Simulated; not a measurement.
# Al (Fm-3m) as a conductor: channels at the Fermi level, part 2 of 2

Aim: how many channels does Al (Fm-3m) offer at the Fermi level, and how does that depend on direction?

unnamed code; plane-wave DFT, r2SCAN, PAW files; ballistic transport by layer matching (Landauer), zero bias.

So far, lead conductance per cell (G₀): step 3 (current along the normal of (100)) 1.56.

## Step 5: Current along the normal of (111)

The cell is set up so that its first two vectors span the (111) plane. A perfect crystal passes every channel, so the count of right-moving states at the Fermi level is the result.

System of this step: Al. The structure is cubic, space group Fm-3m (No. 225). The conventional cell has a = 4.050 Å, b = 4.050 Å, c = 4.050 Å, α = 90.00°, β = 90.00°, γ = 90.00°. Nearest to Al lie 12 Al at 2.86 Å. built on the (1 1 1) plane.

input.yaml

```yaml
crystal:
  lattice:
    - [2.8635066922, 0.0, 0.0]
    - [-1.4317533461, 2.4798695393, 0.0]
    - [0.0, 0.0, 7.0141302708]
  atoms:
    - { symbol: Al, position: [0.0, 0.0, 0.0] }
    - { symbol: Al, position: [0.3333333333, 0.6666666667, 0.3333333333] }
    - { symbol: Al, position: [0.6666666667, 0.3333333333, 0.6666666667] }
hamiltonian:
  xc: r2scan
scf:
  occupations: { method: fermi_dirac, width: 0.1 }
kpoints:
  mp_grid: { grid: [16, 16, 6] }
output:
  transmission:
    leads: [[0, 0]]
    kmesh: [34, 34]
    e_range: [-0.27, 0.27]
    de: 0.036
```

Run with:

```console
> dft run input.yaml --threads 2 --pin off --max-ram 4096MiB --backend cpu --events-out ev --progress --plain --runs-dir out
```

Numbers of over 12 decimals in the logs are rounded to 6 here.

The program printed:

```text
[...]
Crystal: 3 atoms, lattice volume = 49.808 Å³
Basis set: ecut = 500 eV, 1249 PW (Γ), exchange–correlation on 96×96×216 points (64 copies of the dense FFT grid, shifted against one another)
Bands: 9, of which v1, the nominal top of the filled ones, is band 5 counted from 1 (4 counted from 0)
Symmetry: 36 space group operations
[...]
k-points: 162 of 1536
[...]
SCF iter   1: F=—  HF=-1621.212000 eV  |F-HF|=—  |Δ(HF+E_count)|=         —  Δρ=3.45e-3  dr2=6.77e-3  dr2_τ=1.25e-2  ethr=1.77e-3  ⟨swp⟩=5.9  Hψ=11552  notcnv=0
[...]
SCF iter   6: F=-1621.235366 eV  HF=-1621.235366 eV  |F-HF|=2.73e-9  |Δ(HF+E_count)|=   4.32e-8  Δρ=5.62e-6  dr2=1.48e-8  dr2_τ=4.76e-11  ethr=1.11e-9  ⟨swp⟩=3.7  Hψ=6097  notcnv=0
SCF 1 converged in 6 iterations: F = -1621.235366 eV  dr2 = 1.48e-8
[...]
transmission: 120 of 1140 steps passed
transmission: 230 of 1140 steps passed
[...]
transmission: 1140 of 1140 steps passed
SCF converged after 6 iterations
Free energy (F): -1621.235366 eV
[...]
Internal energy: -1621.201401 eV  (E = F + TS)
E sigma→0 (E₀):  -1621.218383 eV
Entropy (-TS):   -0.033965 eV (-11.322 meV/atom)
Fermi energy:    7.926527 eV
[...]
--- Band table (eV; the first three rows and the last of 162) ---
[...]
--- Transmission ---
  basis      : 73 plane waves across, 10 finite elements along
  points     : 114, standing for a mesh of 34 x 34
[...]
crystal 0  : Al3, at the sites [0, 0], period 7.0141 Å: whole cells are its period
[...]
filled         : 6.3 meV under the level at which it is neutral
    channels       : 1.293253e0 a spin
[...]
slowest decay  : 0.0365 /Å at (0.3529, 0.2941)
```

The job ended after 26 s (2 threads of AMD EPYC 9R45, shared host; peak memory 0.52 GiB; 50 s of CPU time).

This step gave:

| Quantity | Value |
| --- | --- |
| free energy | -1621.2354 eV |
| energy at zero smearing | -1621.2184 eV |
| Fermi energy | 7.927 eV |
| cell area | 7.101 Å² |
| ballistic conductance of the lead | 1.39e15 S/m² |
| estimated errors of the lead's conductance | 0, 2.7, 0.3 % (band edges, k-mesh, distance from neutral) |
| lead conductance per cell | 1.277 G₀ |

Per spin. Open channels, zone mean, lead against energy, zero at the Fermi level:

```tsv
energy (eV)	open channels, zone mean, lead
-0.270	1.21
-0.234	1.21
-0.198	1.21
-0.162	1.20
-0.126	1.24
-0.090	1.24
-0.054	1.25
-0.018	1.24
0.018	1.29
0.054	1.30
0.090	1.31
0.126	1.35
0.162	1.37
0.198	1.37
0.234	1.38
0.270	1.39
```

Open channels over k1 and k2. At -0.0180 eV from the Fermi level (the log's summary may quote the solved energy on the other side of it).

Ten even steps from '0' (0.00) to '9' (2.00), each cell a mean:
```
9985666555555666889999996655699999
9658999555555699886699999951699999
5599994445555555799974799740025999
5599665554554455566698566950001596
7444444444444444444444447442222244
5555555555555555555555555555895995
7555555555555555555555555557599997
4464444444444444444444444444658999
7597555555555555555555555555975999
9689644444444444444444444444599599
9959985555555555555555555555599869
9995995555555555555555555555558968
9998698445555555555554444444455995
4999747444444444444444444444444474
5999984544444444444444444444444444
7599797744544454444444444444444444
5555455455555555555555555555555555
7472000047744774444444444444444774
4999410048996589996444444444499994
7999772047999777799774444444799974
9999998448899999966888444444888569
9999664844866699999884448448444899
```
Columns: k1 (b1) from -0.5 to 0.471; rows upwards: k2 (b2) from -0.5 to 0.471.

The ballistic conductance of the lead is 1.4e15 S/m², 1.9 % over the 1.4e15 S/m² of the last finished run, within the error estimates, leads' steps apart, of 6.8 and 2.7 %.

## Step 6: Current along the normal of (211)

The cell is set up so that its first two vectors span the (211) plane. A perfect crystal passes every channel, so the count of right-moving states at the Fermi level is the result.

System of this step: Al. It takes space group Fm-3m (No. 225, cubic). Conventional cell: a = 4.050 Å, b = 4.050 Å, c = 4.050 Å, α = 90.00°, β = 90.00°, γ = 90.00°. Nearest to Al lie 12 Al at 2.86 Å. built on the (2 1 1) plane.

input.yaml

```yaml
crystal:
  lattice:
    - [7.0141302708, 0.0, 0.0]
    - [0.0, 2.8635066922, 0.0]
    - [0.0, 0.0, 4.9597390786]
  atoms:
    - { symbol: Al, position: [0.0, 0.0, 0.0] }
    - { symbol: Al, position: [0.3333333333, 0.5, 0.1666666667] }
    - { symbol: Al, position: [0.6666666667, 0.0, 0.3333333333] }
    - { symbol: Al, position: [0.0, 0.5, 0.5] }
    - { symbol: Al, position: [0.3333333333, 0.0, 0.6666666667] }
    - { symbol: Al, position: [0.6666666667, 0.5, 0.8333333333] }
hamiltonian:
  xc: r2scan
scf:
  occupations: { method: fermi_dirac, width: 0.1 }
kpoints:
  mp_grid: { grid: [6, 14, 8] }
output:
  transmission:
    leads: [[0, 0]]
    kmesh: [12, 28]
    e_range: [-0.27, 0.27]
    de: 0.036
```

The program printed:

```text
[...]
Crystal: 6 atoms, lattice volume = 99.616 Å³
Basis set: ecut = 500 eV, 2549 PW (Γ), exchange–correlation on 216×96×160 points (64 copies of the dense FFT grid, shifted against one another)
Bands: 15, of which v1, the nominal top of the filled ones, is band 9 counted from 1 (8 counted from 0)
Symmetry: 24 space group operations
[...]
k-points: 208 of 672
[...]
SCF iter   1: F=—  HF=-3242.405694 eV  |F-HF|=—  |Δ(HF+E_count)|=         —  Δρ=3.47e-3  dr2=1.37e-2  dr2_τ=2.50e-2  ethr=1.77e-3  ⟨swp⟩=6.4  Hψ=20246  notcnv=0  defer=3
[...]
SCF iter   6: F=-3242.452634 eV  HF=-3242.452634 eV  |F-HF|=3.36e-8  |Δ(HF+E_count)|=   1.25e-7  Δρ=4.77e-6  dr2=2.14e-8  dr2_τ=1.81e-10  ethr=5.56e-10  ⟨swp⟩=4.1  Hψ=11126  notcnv=0
SCF 1 converged in 6 iterations: F = -3242.452634 eV  dr2 = 2.14e-8
[...]
transmission: 77 of 735 steps passed
transmission: 147 of 735 steps passed
[...]
transmission: 735 of 735 steps passed
SCF converged after 6 iterations
Free energy (F): -3242.452634 eV
[...]
Internal energy: -3242.377195 eV  (E = F + TS)
E sigma→0 (E₀):  -3242.414915 eV
Entropy (-TS):   -0.075439 eV (-12.573 meV/atom)
Fermi energy:    7.923385 eV
[...]
--- Band table (eV; the first three rows and the last of 208) ---
  k-point 0: bands = [... 5 lower, 4.7584, 5.4490, 5.4490, 6.2651, 8.4416, 8.4416, 13.3724, 13.8830, ... 2 higher]
  k-point 1: bands = [... 5 lower, 3.9004, 4.2445, 7.0354, 7.3001, 8.5290, 8.5304, 12.5598, 13.1772, ... 2 higher]
  k-point 2: bands = [... 5 lower, 2.7500, 5.7974, 8.7820, 8.7968, 8.7969, 8.9935, 11.5724, 12.0248, ... 2 higher]
  k-point 207: bands = [... 5 lower, 3.1114, 3.3859, 3.3859, 8.9275, 8.9275, 8.9275, 8.9275, 9.5973, ... 2 higher]
--- Transmission ---
  basis      : 211 plane waves across, 7 finite elements along
  points     : 105, standing for a mesh of 12 x 28
[...]
crystal 0  : Al6, at the sites [0, 0], period 4.9597 Å: whole cells are its period
[...]
filled         : 2.6 meV under the level at which it is neutral
    channels       : 3.669643e0 a spin
[...]
```

Wall time 4.3 min (2 threads); peak memory 0.8 GiB; 8.3 min of CPU time.

Numbers from this step:

- free energy: -3242.4526 eV
- energy at zero smearing: -3242.4149 eV
- Fermi energy: 7.923 eV
- cell area: 20.09 Å²
- ballistic conductance of the lead: 1.42e15 S/m²
- estimated errors of the lead's conductance: 0, 3.9, 0.1 % (band edges, k-mesh, distance from neutral)
- lead conductance per cell: 3.673 G₀

Per spin. The open channels, zone mean, lead by energy, zero at the Fermi level:

```tsv
energy (eV)	open channels, zone mean, lead
-0.270	3.46
-0.234	3.47
-0.198	3.44
-0.162	3.50
-0.126	3.53
-0.090	3.58
-0.054	3.64
-0.018	3.66
0.018	3.67
0.054	3.79
0.090	3.85
0.126	3.90
0.162	3.88
0.198	3.88
0.234	3.86
0.270	3.91
```

Open channels over k1 and k2. At -0.0180 eV from the Fermi level (the log's summary may quote the solved energy on the other side of it).

Ten even steps from '_' (2.00) to '@' (6.00), each cell a mean:
```
**++%%@@####++####@@%%++
@@##++****##**##****++##
@@++..::++++##++++::..++
++::__====::--::====__::
__....--++--++--++--....
__..__++##++++++##++__..
____..--++------++--..__
==____::++==::==++::____
==::__::====::====::__::
++::__::++++::++++::__::
++::__::++++::++++::__::
++::__::++++::++++::__::
++::__::++++::++++::__::
++____::++++::++++::____
____..::++--::--++::..__
__..__++##++++++##++__..
__....--**--++--**--....
--::__==++::--::++==__::
@@++__::++++##++++::__++
@@##++++++##**##++++++##
##**##@@####++####@@##**
++%%****++@@%%@@++****%%
```
Columns: k1 (b1) from -0.5 to 0.417; rows upwards: k2 (b2) from -0.5 to 0.464.

K parallel (0, 0); listed up to 1.5 Å⁻¹. Im kz of the slowest decaying states against energy, zero at the Fermi level:

```tsv
energy (eV)	decay 1 (Å⁻¹)	decay 2 (Å⁻¹)	decay 3 (Å⁻¹)
-0.270	0.468	1.36	1.38
-0.234	0.457	1.36	1.37
-0.198	0.447	1.35	1.37
-0.162	0.435	1.35	1.37
-0.126	0.424	1.34	1.36
-0.090	0.412	1.34	1.36
-0.054	0.400	1.34	1.36
-0.018	0.387	1.33	1.36
0.018	0.374	1.33	1.35
0.054	0.360	1.32	1.35
0.090	0.346	1.32	1.35
0.126	0.332	1.32	1.34
0.162	0.316	1.31	1.34
0.198	0.300	1.31	1.34
0.234	0.283	1.30	1.33
0.270	0.264	1.30	1.33
```

The ballistic conductance of the lead is 1.4e15 S/m², 1.7 % over the 1.4e15 S/m² of the last finished run, within the error estimates, leads' steps apart, of 2.7 and 3.9 %.

## Step 7: Figures of merit

This step: plane-wave DFT, r2SCAN, PAW files; ballistic transport by layer matching (Landauer), zero bias; Drude sums at 300 K from the states by energy.

Numbers from this step:

* neutral level: 0.01537 eV from the run's Fermi level
* DOS at the Fermi level: 0.3868 states/eV a cell
* DOS at the Fermi level per atom: 0.3868 states/eV an atom
* plasma energies: 12.38, 12.38, 12.38 eV
* r.m.s. Fermi speed: 1587339 m/s
* resistivity × relaxation time, principal values: 3.19e-22, 3.19e-22, 3.19e-22 Ω m s
* resistivity × relaxation time: 3.19e-22 Ω m s

Conductivity over relaxation time, 300 K, Cartesian axes of the cell (S/(m s)):

```
3134610000000000196608                   3132                   3132
                  3132 3134610000000000196608                  -3132
                  3132                  -3132 3134610000000000196608
```

Density of states, thermal kernel of 300 K against energy, zero at the neutral level; read off at these points:

```tsv
energy (eV)	density of states, thermal kernel of 300 K (states/eV a cell)
-1.50	0.348
-1.35	0.358
-1.20	0.367
-1.05	0.383
-1.00	0.388
-0.95	0.386
-0.80	0.373
-0.65	0.359
-0.50	0.344
-0.35	0.333
-0.20	0.351
-0.05	0.376
0.00	0.387
0.05	0.392
0.20	0.396
0.35	0.397
0.50	0.398
0.65	0.398
0.80	0.398
0.95	0.397
1.05	0.397
1.20	0.395
1.35	0.394
1.50	0.397
```

Squared plasma energy, xx = yy = zz against chemical potential, zero at the neutral level:

```tsv
chemical potential (eV)	squared plasma energy, xx = yy = zz (eV²)
-1.50	136
-1.40	139
-1.35	141
-1.25	144
-1.20	145
-1.10	148
-1.00	150
-0.95	151
-0.85	152
-0.75	153
-0.70	153
-0.60	152
-0.55	152
-0.45	150
-0.35	149
-0.30	148
-0.20	148
-0.10	150
-0.05	151
0.00	153
0.05	156
0.10	158
0.20	162
0.30	166
0.35	167
0.45	171
0.55	174
0.60	176
0.70	178
0.75	180
0.85	182
0.95	185
1.00	186
1.10	188
1.20	190
1.25	191
1.35	193
1.40	194
1.50	196
```

The last column is rho x lambda for a spherical Fermi surface alone. Sharvin, by row:

```tsv
run	G per area (S/m²)	0.75 / (G per area) (Ω m²)
hkl100	1.47e15	5.10e-16
hkl110	1.37e15	5.48e-16
hkl111	1.39e15	5.38e-16
hkl211	1.42e15	5.29e-16
```

## Step 8: What came out

```json
{"Sharvin conductance along the normal of (100)": "1.5e15 S/m²", "Sharvin conductance along the normal of (110)": "1.4e15 S/m²", "Sharvin conductance along the normal of (111)": "1.4e15 S/m²", "Sharvin conductance along the normal of (211)": "1.4e15 S/m²", "DOS at the Fermi level per atom": "0.387 states/eV an atom", "r.m.s. Fermi speed": "1.6e6 m/s", "resistivity × relaxation time": "3.2e-22 Ω m s"}
```

Al (Fm-3m) conducts ballistically at 1.4 to 1.5×10¹⁵ S/m², above copper's free-electron value, G0 k_F²/4π = 1.14×10¹⁵ S/m² for k_F = 1.36 Å⁻¹. The mean over these directions is 1.4×10¹⁵ S/m²; for a spherical Fermi surface 3/(4 G/A) would give ρλ = 5.3×10⁻¹⁶ Ω m², and narrow wires want a small ρλ. The best direction conducts 7.5 % more than the worst; with an error estimate of up to 6.8 % on each value, that isn't resolved. With the measured resistivity, 2.733 µΩ cm at 300 K (CRC Handbook of Chemistry and Physics, 84th ed., 2003, Electrical Resistivity of Pure Metals), ρτ gives a relaxation time of 12 fs and a mean free path near 19 nm. A ballistic conductance counts channels; it says nothing of how often electrons scatter. 1 further run is left out: refused by the program, or repeats without effect or without named leads.

[Logs are printed without paths, hosts, clocks, repeated set-up lines and the standing remarks that a program may print on its own settings, such as how far it seeks lower states.]

[Hosts, paths, dates, database ids (printed as entryN), source tags and the programs' standing remarks are cut or masked in the printed files.]
